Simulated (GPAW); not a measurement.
# Near-edge structure at the Cl K edge of KClO3 (R3m), part 3 of 3

Aim: the near-edge shape at the Cl K edge of KClO3 (R3m), and what the core hole does to it.

GPAW 26.7.0; X-ray absorption from dipole matrix elements to empty bands, plane-wave PAW LDA.

So far. Step 5 (Spectrum with FCH, Cl atom 2): Main maxima below 24 eV (height): 0.1 eV (12.20) and 12.2 eV (1.71).  Step 5 (Spectrum with FCH, Cl atom 2): The hole costs E(hole) − E(ground) = 2830.12 eV, and the lowest empty level of the hole cell on the spectrum's mesh lies at 2.58 eV, which puts the zero at 2832.70 eV. One term is added: -17.80 eV, since the hole is spin-paired here and a spin-polarised one costs that much less in the free atom (computed apart). The photon energy is then 2814.90 eV.

**7. Spectrum with FCH, Cl atom 2**

Another set-up is tried: cutoff (eV) to 120.

The input, xas.py:

```python
import numpy as np
from ase import Atoms
from ase.parallel import parprint, paropen
from gpaw import GPAW, PW, FermiDirac, Mixer, MixerDif, setup_paths
from gpaw.test import gen
setup_paths.insert(0, '.')
gen('Cl', name='fch1s', xcname='LDA', corehole=(1, 0, 1), write_xml=True)
from gpaw.mpi import world
world.barrier()

atoms = Atoms('K4Cl4O12',
    cell=[[-5.8240164, -3.36249744, 3.0349034],
     [5.8240164, -3.36249744, 3.0349034],
     [0, 6.72499487, 3.0349034]],
    scaled_positions=[[0.981463, 0.981463, 0.981463],
     [0.481463, 0.481463, 0.981463],
     [0.481463, 0.981463, 0.481463],
     [0.981463, 0.481463, 0.481463],
     [0.489136, 0.489136, 0.489136],
     [0.989136, 0.989136, 0.489136],
     [0.989136, 0.489136, 0.989136],
     [0.489136, 0.989136, 0.989136],
     [0.6208065, 0.6208065, 0.412752],
     [0.1208065, 0.1208065, 0.412752],
     [0.1208065, 0.6208065, 0.912752],
     [0.6208065, 0.1208065, 0.912752],
     [0.6208065, 0.412752, 0.6208065],
     [0.1208065, 0.912752, 0.6208065],
     [0.1208065, 0.412752, 0.1208065],
     [0.6208065, 0.912752, 0.1208065],
     [0.412752, 0.6208065, 0.6208065],
     [0.912752, 0.1208065, 0.6208065],
     [0.912752, 0.6208065, 0.1208065],
     [0.412752, 0.1208065, 0.1208065]],
    pbc=True)
atoms.calc = calc = GPAW(legacy_gpaw=True, mode=PW(120), xc='LDA', setups={4: 'fch1s'},
    kpts={'size': (3, 3, 3), 'gamma': True}, occupations=FermiDirac(0.02),
    charge=0, mixer=Mixer(0.1, 5, 50), maxiter=150,
    convergence={'density': 0.0001}, txt='scf.txt')
energy = atoms.get_potential_energy() + calc.get_reference_energy()
ef = calc.get_fermi_level()
out = dict(energy=energy, fermi=ef, forces=atoms.get_forces().tolist())
parprint(f'all-electron energy {energy:.4f} eV, Fermi level {ef:.4f} eV')
ev = np.array([[calc.get_eigenvalues(k, s) for k in range(len(calc.get_ibz_k_points()))] for s in range(calc.get_number_of_spins())])
out['homo'], out['lumo'], out['counts'] = ev[ev < ef].max(), ev[ev > ef].min(), sorted(set((ev < ef).sum((0, 2)).tolist()))
out['filled'] = (ev[:, 0] < ef).sum(1).tolist()

from ase.units import Ha
from gpaw.xas import dipole_matrix_elements
nb = int(calc.get_number_of_electrons() / 2) + 214
top, nb = nb, nb + 8 + nb // 12
nscf = calc.fixed_density(kpts={'size': (2, 2, 2), 'gamma': True}, nbands=nb,
    convergence={'bands': top, 'eigenstates': 1e-5}, maxiter=60, txt='nscf.txt')
cell = atoms.cell.array
ops = [cell.T @ U.T @ np.linalg.inv(cell.T) for U in nscf.wfs.kd.symmetry.op_scc]
filled = [68]  # bands filled in the ground state, by spin
E = np.arange(-6, 34, 0.1)
fwhm = np.interp(E, [4, 25], [0.9, 3.5])
Y, X, zero, highest = 0, 0, 1e9, 1e9
for spin in range(nscf.get_number_of_spins()):
    wfs = nscf.wfs
    A = dipole_matrix_elements(wfs.setups[4])
    eps = np.zeros((wfs.kd.nibzkpts, nb))
    d = np.zeros((3, A.shape[1], wfs.kd.nibzkpts, nb), complex)
    for kpt in wfs.kpt_u:
        if kpt.s == spin and 4 in kpt.P_ani:
            eps[kpt.k] = kpt.eps_n * Ha
            d[:, :, kpt.k] = (kpt.weight * wfs.nspins / 2) ** 0.5 * np.inner(A, kpt.P_ani[4])
    world.sum(eps)
    world.sum(d)
    T = np.einsum('amkn,bmkn->abkn', d, d.conj()).real
    T = sum(np.einsum('ai,ijkn,bj->abkn', R, T, R) for R in ops) / len(ops)
    empty = np.ones_like(eps, bool) & (np.arange(nb) >= filled[spin])
    zero, highest = min(zero, eps[empty].min()), min(highest, eps[:, top - 1].min())
    lines = [(eps, T, empty)] if spin == 0 else lines + [(eps, T, empty)]
for eps, T, empty in lines:
    f = np.einsum('aakn->akn', T).reshape(3, -1)
    x = eps.ravel() - zero
    w = np.interp(x, E, fwhm) / 2.35482
    g = np.exp(-0.5 * ((E[:, None] - x) / w) ** 2) / (w * (2 * np.pi) ** 0.5)
    Y = Y + (f * empty.ravel()) @ g.T
    X = X + (f * ~empty.ravel()) @ g.T
out.update(E=E.round(2).tolist(), xas=Y.tolist(), xes=X.tolist(), zero=zero, valid=highest - zero, nk=len(eps), nb=nb)
for i in range(0, len(E), 10):
    parprint(f'{E[i]:7.2f}', *(f'{v:10.3e}' for v in Y[:, i]))
import json
with paropen('out.json', 'w') as f:
    json.dump(out, f)
```

The run is started by

```sh
$ OMP_NUM_THREADS=1 mpirun -n 4 gpaw python xas.py
```

Numbers of over 12 decimals in the logs are rounded to 6 here.

Output:

```text
Input parameters:
  convergence: {density: 0.0001}
  kpts: {gamma: True,
         size: (3, 3, 3)}
  maxiter: 150
  mixer: {backend: pulay,
          beta: 0.1,
          method: separate,
          nmaxold: 5,
          weight: 50}
  mode: {ecut: 120.0,
         name: pw}
  occupations: {fixmagmom: False,
                name: fermi-dirac,
                width: 0.02}
  setups: {4: fch1s}

Initialize ...

[...]
*p    :     0.179039
*d    :     0.000000
--------------------------------

Diagonalizing with gridspacing h=0.050

state   all-electron     PAW
-------------------------------
3s:      -1.303438    -1.304343
3p:      -0.820961    -0.822054
*d:                   -0.151956
*f:                   -0.015229
-------------------------------
all-electron energy -136394.3444 eV, Fermi level 4.5641 eV
[...]
32.00  6.344e-07  6.344e-07  9.317e-07
  33.00  6.521e-07  6.521e-07  1.015e-06
[key lines of the parts left out:]
Converged after 19 iterations.
Dipole moment: (0.000000, -0.000003, 33.576466) |e|*Ang
Free energy:   +543.681896
Fermi level: 4.56413
```

Wall time 45 s (4 MPI ranks of Arm Neoverse V2, shared host); peak memory 0.23 GiB.

The run finished. A setting was moved off its sound value on purpose, so it serves as a test and not as the result.

The fault put into the input: the cutoff is far too low.

This run also has another mesh (2×2×2 against 3×3×3), so part of the 33 % r.m.s. difference comes from the mesh. The highest intensity below 16 eV goes from 0.1 eV (12.20) to 0.3 eV (9.90).

```
E (eV)  first run  this run
  -2.0       0.00      0.00
  -0.5       4.07      1.65
   1.0       3.06      2.71
   2.5       0.00      0.75
   4.0       0.31      0.80
   5.5       0.23      0.40
   7.0       0.48      0.48
   8.5       0.35      0.54
  10.0       0.55      0.72
  11.5       1.45      1.28
  13.0       1.43      0.75
  14.5       0.85      0.70
  16.0       0.70      0.58
  17.5       0.63      0.57
  19.0       0.56      0.59
  20.5       0.48      0.63
  22.0       0.39      0.64
  23.5       0.38      0.59
  25.0       0.40      0.51
  26.5       0.44      0.47
  28.0       0.48      0.49
  29.5       0.49      0.45
  31.0       0.50      0.42
```

**8. What the core hole does**

Both curves are counted from their own zero, so only the shift of weight within the empty states shows.

```
E (eV)  no hole    FCH
  -2.0     0.00   0.00
  -1.0     0.02   0.26
   0.0     2.60  11.86
   1.0     4.60   3.06
   2.0     2.32   0.01
   3.0     0.29   0.03
   4.0     0.56   0.31
   5.0     0.63   0.23
   6.0     0.21   0.27
   7.0     0.29   0.48
   8.0     0.41   0.44
   9.0     0.88   0.36
  10.0     1.05   0.55
  11.0     0.99   1.06
  12.0     0.89   1.69
  13.0     0.75   1.43
  14.0     0.63   0.99
  15.0     0.54   0.76
  16.0     0.56   0.70
  17.0     0.66   0.66
  18.0     0.74   0.61
  19.0     0.74   0.56
  20.0     0.65   0.51
  21.0     0.56   0.44
  22.0     0.49   0.39
  23.0     0.44   0.37
  24.0     0.40   0.38
  25.0     0.37   0.40
  26.0     0.36   0.43
  27.0     0.36   0.46
  28.0     0.36   0.48
  29.0     0.36   0.48
  30.0     0.38   0.49
  31.0     0.42   0.50
```

With each curve scaled to its own mean, the area from −2 to 6 eV with the hole is 14.8 against 11.2, and the centre of weight from −1 to 20 eV moves by -1.1 eV: the hole pulls the absorber's empty states down.

**9. What came out**

* absorber and edge: Cl K, atom 2 of the ground-state input (counted from 1)
* surroundings: 3 O at 1.51 Å (pyramidal, site symmetry 3m)
* highest intensity below 16 eV: 0.1 eV above the zero, height 12.20
* photon energy of the zero, with the added terms: 2814.9 eV (raw 2832.7 eV; LDA puts this hole about 10 eV below PBE, itself good to a few eV)

The Cl K edge of atom 2, with 3 O at 1.51 Å (pyramidal, site symmetry 3m), has its highest intensity of the first 16 eV at 0.1 eV above the zero, near 2815 eV in photon energy (LDA puts this hole about 10 eV below PBE, itself good to a few eV), 12.2 times the mean level of the first 20 eV (Gaussian full width 0.9 eV up to 4 eV, rising linearly to 3.5 eV at 25 eV). With each curve scaled to its own mean, the area from −2 to 6 eV with the hole is 14.8 against 11.2, and the centre of weight from −1 to 20 eV moves by -1.1 eV: the hole pulls the absorber's empty states down. At the Cl K edge of atom 2 polarisation matters most near 0.0 eV, where the curves differ by 15.2 on this scale. The mesh is coarse (0.31 Å⁻¹ between points), so small maxima may be mesh ripples. The structure is a computed Materials Project entry and may be a hypothetical form.

[Banner, clock and machine lines of the logs are left out without a mark of their own.]

[Logs are printed without paths, hosts, clocks, repeated set-up lines and the standing remarks that a program may print on its own settings, such as how far it seeks lower states.]

[Hosts, paths, dates, database ids (printed as entryN), source tags and the programs' standing remarks are cut or masked in the printed files.]

[Lists of maxima count a maximum above −3 eV only where it reaches 4 % of the highest in the window and stands out from its surroundings by 2 % of it (1.5 % where it reaches 55 %); shoulders and weaker maxima are passed over, and of the rest the first, up to two pre-edge ones and the few strongest are named.]
